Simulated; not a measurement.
# Polarisability and absorbance of two-dimensional Bi2TeS2 (model structure)

Wanted: the polarisability per area and the absorbance of a Bi2TeS2 (model structure) sheet. The cell was made here by substitution or stacking, whether or not such a phase is known.

Program: an electronic-structure code. Level of theory: DFT, PBE, plane-wave PAW, default files, scalar-relativistic, independent-particle optical response without local fields. Results are calculated unless marked as measured.

## 1. Starting point

The cell holds 5 atoms: 2 Bi, 1 Te and 2 S. Its edges and angles: a = 4.015 Å, b = 4.015 Å, c = 37.419 Å, α = 90.0°, β = 90.0°, γ = 60.0°. All Se replaced by S in a single layer of Bi2TeSe2. Vacuum lies along c. The height across the vacuum is the one that the program set for its solve, not the one typed.

## 2. Relaxation

The structure was built or cut out here, so it is relaxed before any spectrum is computed.

This step: DFT, PBE, plane-wave PAW, default files, scalar-relativistic, relaxation.

input.yaml reads:

```yaml
crystal:
  lattice:
    - [4.01543175, 0.0, 0.0]
    - [2.00771588, 3.4774659, 0.0]
    - [0.0, 0.0, 23.09388827]
  atoms:
    - { symbol: Bi, position: [0.33333333, 0.33333333, 0.42160734] }
    - { symbol: Bi, position: [0.66666667, 0.66666667, 0.57839266] }
    - { symbol: Te, position: [0.0, 0.0, 0.5] }
    - { symbol: S, position: [0.33333333, 0.33333333, 0.64743536] }
    - { symbol: S, position: [0.66666667, 0.66666667, 0.35256464] }
  periodic: [true, true, false]
kpoints:
  mp_grid: { grid: [8, 8, 1] }
scf:
  occupations: { method: fermi_dirac, width: 0.05 }
hamiltonian:
  xc: pbe
  pseudopotentials: { kind: paw }
output:
  forces: true
  stress: true
relax:
  f_tol: 0.02
  max_steps: 50
  cell: {}
```

Started as:

```bash
> dft run input.yaml --threads 4 --pin off --max-ram 8192MiB --backend cpu --events-out ev --progress --plain --runs-dir out
```

Numbers of over 12 decimals in the logs are rounded to 6 here.

The program printed:

```text
Warning: crystal.periodic: the lattice vector that does not repeat stood 0.000° off the slab's normal, 23.094 Å along it as the deck builds it. The run solves the slab on a vector along the normal, 37.419 Å long, with every atom where it was (on the deck's vector they left 16.28 Å outside them, and the widest stretch free of ions among them is 1.81 Å). A fractional position that the run reports is one of the run's ce [...]
crystal.periodic: the lattice vector that does not repeat stood 0.000° off the slab's normal, 23.094 Å along it as the deck builds it. The run solves the slab on a vector along the normal, 37.419 Å long, with every atom where it was (on the deck's vector they left 16.28 Å outside them, and the widest stretch free of ions among them is 1.81 Å). A fractional position that the run reports is one of the run's cell, which [...]
Engine: dft, x86_64-unknown-linux-gnu
Pseudopotentials: kind: paw
Pseudopotential: Bi, paw, valence charge 15, recommended cutoff 420 eV (normal), Bi.paw
Pseudopotential: Te, paw, valence charge 16, recommended cutoff 420 eV (normal), Te.paw
Pseudopotential: S, paw, valence charge 6, recommended cutoff 420 eV (normal), S.paw
Functional definition: PBE
  parameter kappa = 0.804
  parameter beta = 0.066725
  exchange = pbe_x(kappa = kappa, mu = beta*pi^2/3)
  correlation = pbe_c(beta = beta)
Crystal: 5 atoms, lattice volume = 522.507 Å³
Basis set: ecut = 420 eV, 10253 PW (Γ), exchange–correlation on 54×54×512 points (8 copies of the dense FFT grid, shifted against one another)
Bands: 35, of which v1, the nominal top of the filled ones, is band 29 counted from 1 (28 counted from 0)
Symmetry: 12 space group operations
Space group: P-3m1 (ITA 164), of the structure as read, at distance tolerance 8.1e-5 Å
k-points: 10 of 64
Non-local potential: Bi, projectors of the file, l = 0: 2, l = 1: 2, l = 2: 2, l = 3: 2
Non-local potential: Te, projectors of the file, l = 0: 2, l = 1: 2, l = 2: 2, l = 3: 2
Non-local potential: S, projectors of the file, l = 0: 2, l = 1: 2, l = 2: 2
PAW form: soft (Blöchl's): semilocal exchange-correlation on the pseudo side does not see the compensation charge
PAW one-centre angular grid: Bi, 590 points (default); XC on 64 Gauss nodes
PAW one-centre angular grid: Te, 590 points (default); XC on 64 Gauss nodes
PAW one-centre angular grid: S, 110 points (default); XC on 64 Gauss nodes
Initial density: superposition of atomic densities (neutral atoms: chi_scale 0, normalization atom), corrected by the library's trained network
Initial wavefunctions: pseudopotential atomic-orbital guess
Functional: x = pbe(κ = 0.804, μ = 0.219515), c = pbe(β = 0.066725)
SCF iter   1: F=—  HF=-33577.111593 eV  |F-HF|=—  |Δ(HF+E_count)|=         —  Δρ=8.76e-4  dr2=3.29e-2  ethr=1.77e-3  ⟨swp⟩=19.9  Hψ=2811  notcnv=0
preconditioner: auto → Resta (q_TF=auto, 1.891 Å⁻¹)  ε∞=2.0  [insulator: Δε(μ)=1.244 eV  Ē_g=8.775 eV  σ=0.050 eV  W_gap=1.00  n_scr=64 (ndim 8)  ℏωp=8.6 eV  f_vac=0.729  D(μ)=0.00/eV (n_scr^D=0)  ε∞_Penn≈2.0  vacuum switching on, ρ_ref=5.6e-3 e/Å³]
SCF iter   2: F=—  HF=-33577.115948 eV  |F-HF|=—  |Δ(HF+E_count)|=   4.35e-3  Δρ=1.31e-3  dr2=6.57e-2  ethr=5.68e-5  ⟨swp⟩=4.5  Hψ=1053  notcnv=0  defer=11
SCF iter   3: F=—  HF=-33577.109067 eV  |F-HF|=—  |Δ(HF+E_count)|=   6.88e-3  Δρ=2.62e-4  dr2=1.24e-3  ethr=5.68e-5  ⟨swp⟩=2.4  Hψ=485  notcnv=0  defer=11
SCF iter   4: F=—  HF=-33577.109218 eV  |F-HF|=—  |Δ(HF+E_count)|=   1.51e-4  Δρ=1.28e-4  dr2=9.12e-5  ethr=2.14e-6  ⟨swp⟩=3.3  Hψ=705  notcnv=0  defer=11
SCF iter   5: F=—  HF=-33577.109460 eV  |F-HF|=—  |Δ(HF+E_count)|=   2.43e-4  Δρ=3.99e-5  dr2=6.17e-6  ethr=1.57e-7  ⟨swp⟩=3.1  Hψ=714  notcnv=0  defer=11
SCF iter   6: F=—  HF=-33577.109479 eV  |F-HF|=—  |Δ(HF+E_count)|=   1.86e-5  Δρ=9.23e-6  dr2=6.02e-7  ethr=1.06e-8  ⟨swp⟩=3.5  Hψ=738  notcnv=0  defer=11
SCF iter   7: F=-33577.109479 eV  HF=-33577.109479 eV  |F-HF|=5.36e-8  |Δ(HF+E_count)|=   1.42e-7  Δρ=2.16e-6  dr2=2.35e-8  ethr=1.72e-10  ⟨swp⟩=8.0  Hψ=1928  notcnv=0
SCF 1 converged in 7 iterations: F = -33577.109479 eV  dr2 = 2.35e-8
  greatest PAW one-centre occupation: 0.998 electrons in one spin orbital (limit 2), on the Te atom at site 2 (counted from 0), in its partial waves of l = 2
relax step   1: F+E_penalty+E_count = -33577.10947897 eV  Δ(F+E_penalty+E_count) = +0.000e0 eV  max|allowed force component| = 3.572e0 eV/Å  Δτ_max = 0.0000 Å  P = +9.149 N/m  Ω = 522.507 Å³  fix = [c, alpha, beta]  reactions: c +0.000 N/m  (7 SCF iters, dr2 threshold 1.00e-7 eV, accepted)
Crystal: 5 atoms, lattice volume = 531.711 Å³
Basis set: ecut = 420 eV, 10349 PW (Γ), exchange–correlation on 54×54×512 points (8 copies of the dense FFT grid, shifted against one another)
Initial density: handed on by an earlier stage of this run
Initial wavefunctions: those handed on with the density
iter 1 solved again at ethr=1.11e-3 eV; its pass at ethr=3.10e-3 eV (dr2=6.43e-1 eV) is discarded
SCF iter   1: F=—  HF=-33578.195750 eV  |F-HF|=—  |Δ(HF+E_count)|=         —  Δρ=3.78e-3  dr2=6.49e-1  ethr=1.11e-3  ⟨swp⟩=1.7  Hψ=2869  notcnv=0
preconditioner: auto → Resta (q_TF=auto, 1.886 Å⁻¹)  ε∞=1.9  [insulator: Δε(μ)=1.386 eV  Ē_g=8.796 eV  σ=0.050 eV  W_gap=1.00  n_scr=64 (ndim 8)  ℏωp=8.5 eV  f_vac=0.728  D(μ)=0.00/eV (n_scr^D=0)  ε∞_Penn≈1.9  vacuum switching on, ρ_ref=5.6e-3 e/Å³]
SCF iter   2: F=—  HF=-33578.190295 eV  |F-HF|=—  |Δ(HF+E_count)|=   5.46e-3  Δρ=5.25e-3  dr2=7.72e-1  ethr=1.11e-3  ⟨swp⟩=5.0  Hψ=759  notcnv=0
SCF iter   3: F=—  HF=-33578.095294 eV  |F-HF|=—  |Δ(HF+E_count)|=   9.50e-2  Δρ=1.61e-3  dr2=2.21e-2  ethr=1.11e-3  ⟨swp⟩=3.7  Hψ=598  notcnv=0  defer=12
SCF iter   4: F=—  HF=-33578.092150 eV  |F-HF|=—  |Δ(HF+E_count)|=   3.14e-3  Δρ=4.88e-4  dr2=1.44e-3  ethr=3.81e-5  ⟨swp⟩=3.6  Hψ=747  notcnv=0  defer=12
SCF iter   5: F=—  HF=-33578.092427 eV  |F-HF|=—  |Δ(HF+E_count)|=   2.76e-4  Δρ=1.69e-4  dr2=1.27e-4  ethr=2.48e-6  ⟨swp⟩=3.2  Hψ=690  notcnv=0  defer=12
SCF iter   6: F=—  HF=-33578.092712 eV  |F-HF|=—  |Δ(HF+E_count)|=   2.85e-4  Δρ=3.11e-5  dr2=5.70e-6  ethr=2.19e-7  ⟨swp⟩=2.9  Hψ=720  notcnv=0  defer=12
SCF iter   7: F=-33578.092716 eV  HF=-33578.092716 eV  |F-HF|=2.68e-7  |Δ(HF+E_count)|=   3.76e-6  Δρ=8.36e-6  dr2=2.91e-7  ethr=8.62e-10  ⟨swp⟩=6.0  Hψ=2169  notcnv=0
SCF 2 converged in 7 iterations: F = -33578.092716 eV  dr2 = 2.91e-7
relax step   2: F+E_penalty+E_count = -33578.09271615 eV  Δ(F+E_penalty+E_count) = -9.832e-1 eV  max|allowed force component| = 9.103e-1 eV/Å  Δτ_max = 0.1949 Å  P = +6.737 N/m  Ω = 531.711 Å³  energy of the carried Pulay correction = -4.197e-4 eV  fix = [c, alpha, beta]  reactions: c +0.000 N/m  (7 SCF iters, dr2 threshold 5.00e-7 eV, accepted)
Crystal: 5 atoms, lattice volume = 545.263 Å³
Basis set: ecut = 420 eV, 10541 PW (Γ), exchange–correlation on 54×54×512 points (8 copies of the dense FFT grid, shifted against one another)
iter 1 solved again at ethr=2.45e-4 eV; its pass at ethr=3.10e-3 eV (dr2=1.42e-1 eV) is discarded
SCF iter   1: F=—  HF=-33578.449481 eV  |F-HF|=—  |Δ(HF+E_count)|=         —  Δρ=3.17e-3  dr2=1.42e-1  ethr=2.45e-4  ⟨swp⟩=2.2  Hψ=2601  notcnv=0
preconditioner: auto → Resta (q_TF=auto, 1.878 Å⁻¹)  ε∞=2.0  [insulator: Δε(μ)=1.511 eV  Ē_g=8.429 eV  σ=0.050 eV  W_gap=1.00  n_scr=64 (ndim 8)  ℏωp=8.4 eV  f_vac=0.719  D(μ)=0.00/eV (n_scr^D=0)  ε∞_Penn≈2.0  vacuum switching on, ρ_ref=5.2e-3 e/Å³]
SCF iter   2: F=—  HF=-33578.440793 eV  |F-HF|=—  |Δ(HF+E_count)|=   8.69e-3  Δρ=2.67e-3  dr2=1.24e-1  ethr=2.45e-4  ⟨swp⟩=3.7  Hψ=633  notcnv=0
SCF iter   3: F=—  HF=-33578.430608 eV  |F-HF|=—  |Δ(HF+E_count)|=   1.02e-2  Δρ=1.29e-3  dr2=2.47e-2  ethr=2.14e-4  ⟨swp⟩=3.7  Hψ=646  notcnv=0  defer=5
SCF iter   4: F=—  HF=-33578.429026 eV  |F-HF|=—  |Δ(HF+E_count)|=   1.58e-3  Δρ=5.94e-4  dr2=2.80e-3  ethr=4.25e-5  ⟨swp⟩=2.1  Hψ=482  notcnv=0  defer=5
SCF iter   5: F=—  HF=-33578.429453 eV  |F-HF|=—  |Δ(HF+E_count)|=   4.27e-4  Δρ=1.57e-4  dr2=8.99e-5  ethr=4.83e-6  ⟨swp⟩=2.7  Hψ=567  notcnv=0  defer=5
SCF iter   6: F=—  HF=-33578.429703 eV  |F-HF|=—  |Δ(HF+E_count)|=   2.50e-4  Δρ=4.22e-5  dr2=1.28e-5  ethr=1.55e-7  ⟨swp⟩=2.8  Hψ=694  notcnv=0  defer=5
SCF iter   7: F=—  HF=-33578.429701 eV  |F-HF|=—  |Δ(HF+E_count)|=   2.46e-6  Δρ=9.67e-6  dr2=5.50e-7  ethr=2.22e-8  ⟨swp⟩=3.0  Hψ=740  notcnv=0  defer=5
SCF iter   8: F=-33578.429701 eV  HF=-33578.429701 eV  |F-HF|=1.10e-9  |Δ(HF+E_count)|=   6.29e-8  Δρ=3.82e-6  dr2=6.45e-8  ethr=8.62e-10  ⟨swp⟩=7.1  Hψ=1760  notcnv=0
SCF 3 converged in 8 iterations: F = -33578.429701 eV  dr2 = 6.45e-8
relax step   3: F+E_penalty+E_count = -33578.42970092 eV  Δ(F+E_penalty+E_count) = -3.370e-1 eV  max|allowed force component| = 3.152e-1 eV/Å  Δτ_max = 0.1758 Å  P = +2.259 N/m  Ω = 545.263 Å³  energy of the carried Pulay correction = -1.024e-3 eV  fix = [c, alpha, beta]  reactions: c +0.000 N/m  (8 SCF iters, dr2 threshold 5.00e-7 eV, accepted)
[...]
relax step   4: F+E_penalty+E_count = -33578.47962458 eV  Δ(F+E_penalty+E_count) = -4.992e-2 eV  max|allowed force component| = 6.905e-2 eV/Å  Δτ_max = 0.0296 Å  P = +0.507 N/m  Ω = 563.795 Å³  energy of the carried Pulay correction = -1.827e-3 eV  fix = [c, alpha, beta]  reactions: c +0.000 N/m  (7 SCF iters, dr2 threshold 5.00e-7 eV, accepted)
[...]
relax step   5: F+E_penalty+E_count = -33578.48235837 eV  Δ(F+E_penalty+E_count) = -2.734e-3 eV  max|allowed force component| = 8.737e-3 eV/Å  Δτ_max = 0.0084 Å  P = +0.033 N/m  Ω = 569.282 Å³  energy of the carried Pulay correction = -2.060e-3 eV  fix = [c, alpha, beta]  reactions: c +0.000 N/m  (6 SCF iters, dr2 threshold 2.98e-7 eV, accepted)
Basis set: ecut = 420 eV, 10967 PW (Γ), exchange–correlation on 60×60×512 points (8 copies of the dense FFT grid, shifted against one another)
Initial wavefunctions: pseudopotential atomic-orbital guess (no wavefunctions were taken with the density)
iter 1 solved again at ethr=2.16e-7 eV; its pass at ethr=3.10e-3 eV (dr2=1.25e-4 eV) is discarded
SCF iter   1: F=—  HF=-33578.475599 eV  |F-HF|=—  |Δ(HF+E_count)|=         —  Δρ=2.31e-4  dr2=8.82e-6  ethr=2.16e-7  ⟨swp⟩=7.0  Hψ=4141  notcnv=0
preconditioner: auto → Resta (q_TF=auto, 1.865 Å⁻¹)  ε∞=2.0  [insulator: Δε(μ)=1.239 eV  Ē_g=8.275 eV  σ=0.050 eV  W_gap=1.00  n_scr=76 (ndim 8)  ℏωp=8.2 eV  f_vac=0.721  D(μ)=0.00/eV (n_scr^D=0)  ε∞_Penn≈2.0  vacuum switching on, ρ_ref=5.0e-3 e/Å³]
SCF iter   2: F=—  HF=-33578.481547 eV  |F-HF|=—  |Δ(HF+E_count)|=   5.95e-3  Δρ=1.16e-4  dr2=2.85e-6  ethr=1.52e-8  ⟨swp⟩=4.0  Hψ=840  notcnv=0
SCF iter   3: F=—  HF=-33578.483826 eV  |F-HF|=—  |Δ(HF+E_count)|=   2.28e-3  Δρ=3.11e-5  dr2=7.49e-6  ethr=4.91e-9  ⟨swp⟩=3.2  Hψ=620  notcnv=0  recentre
SCF iter   4: F=—  HF=-33578.484049 eV  |F-HF|=—  |Δ(HF+E_count)|=   2.22e-4  Δρ=8.54e-6  dr2=6.38e-8  ethr=4.91e-9  ⟨swp⟩=3.0  Hψ=502  notcnv=0
SCF iter   5: F=—  HF=-33578.484087 eV  |F-HF|=—  |Δ(HF+E_count)|=   3.79e-5  Δρ=1.36e-6  dr2=5.30e-9  ethr=1.10e-10  ⟨swp⟩=3.4  Hψ=696  notcnv=0
SCF iter   6: F=—  HF=-33578.484088 eV  |F-HF|=—  |Δ(HF+E_count)|=   1.57e-6  Δρ=2.79e-7  dr2=7.24e-10  ethr=9.14e-12  ⟨swp⟩=2.9  Hψ=710  notcnv=0
SCF iter   7: F=—  HF=-33578.484088 eV  |F-HF|=—  |Δ(HF+E_count)|=   6.87e-8  Δρ=1.19e-7  dr2=6.69e-11  ethr=1.25e-12  ⟨swp⟩=2.9  Hψ=758  notcnv=0
SCF iter   8: F=-33578.484088 eV  HF=-33578.484088 eV  |F-HF|=7.28e-11  |Δ(HF+E_count)|=   4.90e-8  Δρ=1.97e-8  dr2=2.49e-12  ethr=1.00e-12  ⟨swp⟩=9.9  Hψ=2401  notcnv=0
SCF 6 converged in 8 iterations: F = -33578.484088 eV  dr2 = 2.49e-12
relax step   6: F+E_penalty+E_count = -33578.48408821 eV  Δ(F+E_penalty+E_count) = -1.730e-3 eV  max|allowed force component| = 8.823e-3 eV/Å  Δτ_max = 0.0000 Å  P = +0.026 N/m  Ω = 569.282 Å³  fix = [c, alpha, beta]  reactions: c +0.000 N/m  stress off target by 2.57e-2 N/m on what of the cell is left free  SCF on the basis re-selected at this cell (its energy is not comparable with the rows above)  (8 SCF iters)
basis re-selected at this cell: Δ(F+E_penalty+E_count) = -1.730e-3 eV, ΔP = -0.007 N/m vs the last step (what re-selecting the basis moved, of the pressure what is left beyond the Pulay correction that the steps carried, after the strain that the cell walked since its last selection, with what the two solves' SCF thresholds leave and, on support functions, any second-order correction that the steps lacked; it is no measure of the basis error at this ecutwfc). The dense FFT grid was sized anew with the basis: this SCF ran on 30×30×256 points, the steps before it on 27×27×256, so part of this shift can come from that change (see relax.cell in the input reference). [rest of the remark cut]
SCF converged after 8 iterations
Free energy (F): -33578.484088 eV
Harris-Foulkes:  -33578.484088 eV  (|F-HF|=7.28e-11)
Internal energy: -33578.484088 eV  (E = F + TS)
E sigma→0 (E₀):  -33578.484088 eV
Entropy (-TS):   -0.000000 eV (-0.000 meV/atom)
Fermi energy:    -5.595002 eV
--- Per-component energies (eV) ---
  E_band       = -1313.270682
  E_kinetic    = 992.198083
  E_local      = -138681.917740  (includes V_loc(G=0)·N_el)
  E_nonlocal   = 871.286082
  E_hartree    = 68516.725579
  E_xc         = -620.652051
  E_vxc        = -566.318748  (∫ρ·V_xc dr)
  E_paw        = -27188.514722  (= ΣΔE_a)
  E_vpaw       = -961.968270  (= ΣTr[D̂ρ^β])
  E_aug_tail   = -0.001031  (compensation charges beyond the density's cutoff)
  E_ewald      = 62532.391712
  E_smearing   = -0.000000  (= −TS)
  E_closure    = 0.000000  (closes the sum)
  Σ components = -33578.484088   (vs F -33578.484088, Δ=0.00e0)
--- Forces (eV/Å), atoms counted from 1 ---
  atom   1  Bi    -0.00000000     0.00000000    -0.00882261
  atom   2  Bi     0.00000000    -0.00000000     0.00882261
  atom   3  Te     0.00000000     0.00000000     0.00000000
  atom   4  S     -0.00000000     0.00000000    -0.00283639
  atom   5  S      0.00000000     0.00000000     0.00283639
  max |Σ_I F_I| component: 3.70e-17 eV/Å
--- 2D stress c σ (N/m, compression-positive) ---
        0.025734      -0.000000      -0.000000
       -0.000000       0.025734      -0.000000
       -0.000000      -0.000000       0.000000
  P = ½ c Tr σ = 0.0257 N/m
--- Relaxed structure (5 steps of the walk, 5 accepted, 1 SCFs on fresh bases) ---
  F+E_penalty+E_count = -33578.48408821 eV   max|allowed force component| = 8.823e-3 eV/Å   (the final SCF, on the basis selected at the relaxed cell)
  cell:  # Å, volume = 569.2825 Å³
    - [4.191313, -3.013194424470942e-9, 0]
    - [2.095656, 3.629783, 0]
    - [0, 0, 37.419423]
  atoms:
    - { symbol: Bi, position: [0.333333, 0.333333, 0.250328] }
    - { symbol: Bi, position: [0.666667, 0.666667, 0.366836] }
    - { symbol: Te, position: [0, 0, 0.308582] }
    - { symbol: S, position: [0.333333, 0.333333, 0.402859] }
    - { symbol: S, position: [0.666667, 0.666667, 0.214304] }
```

Run time: 19 s. Hardware: 4 threads of Intel Xeon Platinum 8488C (Sapphire Rapids), shared host; peak memory 1.1 GiB.

With the open boundary the program solves in a cell lengthened to 37.4 Å along the normal; volumes below are of that cell.

Relaxation path:

| step | energy less that of the first step (eV) | largest force component (eV/Å) | volume (Å³) |
| --- | --- | --- | --- |
| 1 | 0.0000 | 3.5717 | 522.51 |
| 2 | -0.9832 | 0.9103 | 531.71 |
| 3 | -1.3202 | 0.3152 | 545.26 |
| 4 | -1.3701 | 0.0691 | 563.79 |
| 5 | -1.3729 | 0.0087 | 569.28 |
| 6* | -1.3746 | 0.0088 | 569.28 |

Relaxation steps marked * repeat the geometry before them on a plane-wave basis chosen anew for their cell, so energy and pressure can jump there.

The run keeps the 12 symmetry operations that it works with, so distortions that break them were not tested.

| cell as run | before | after | change |
| --- | --- | --- | --- |
| a (Å) | 4.015 | 4.191 | +4.4 % |
| b (Å) | 4.015 | 4.191 | +4.4 % |

The atoms that moved most (Å, along periodic axes as changes of fractional coordinates times the final cell, across vacuum about the mean position):

| atom | dx | dy | dz | length |
| --- | --- | --- | --- | --- |
| Bi2 | 0.000 | 0.000 | 0.369 | 0.369 |
| Bi1 | 0.000 | 0.000 | -0.369 | 0.369 |
| S4 | 0.000 | 0.000 | 0.123 | 0.123 |
| S5 | 0.000 | 0.000 | -0.123 | 0.123 |

Final coordinates:

```xyz
5
Lattice="4.1913 0.0000 0.0000 2.0957 3.6298 0.0000 0.0000 0.0000 37.4194" Properties=species:S:1:pos:R:3
Bi    2.0957    1.2099    9.3671
Bi    4.1913    2.4199   13.7268
Te    0.0000    0.0000   11.5469
S     2.0957    1.2099   15.0747
S     4.1913    2.4199    8.0191
```

The relaxation ends with a largest force component of 0.0088 eV/Å.

[end of part 1 of 2]

[Logs are printed without paths, hosts, clocks, repeated set-up lines and the standing remarks that a program may print on its own settings, such as how far it seeks lower states.]

[Hosts, paths, dates, database ids (printed as entryN), source tags and the programs' standing remarks are cut or masked in the printed files.]
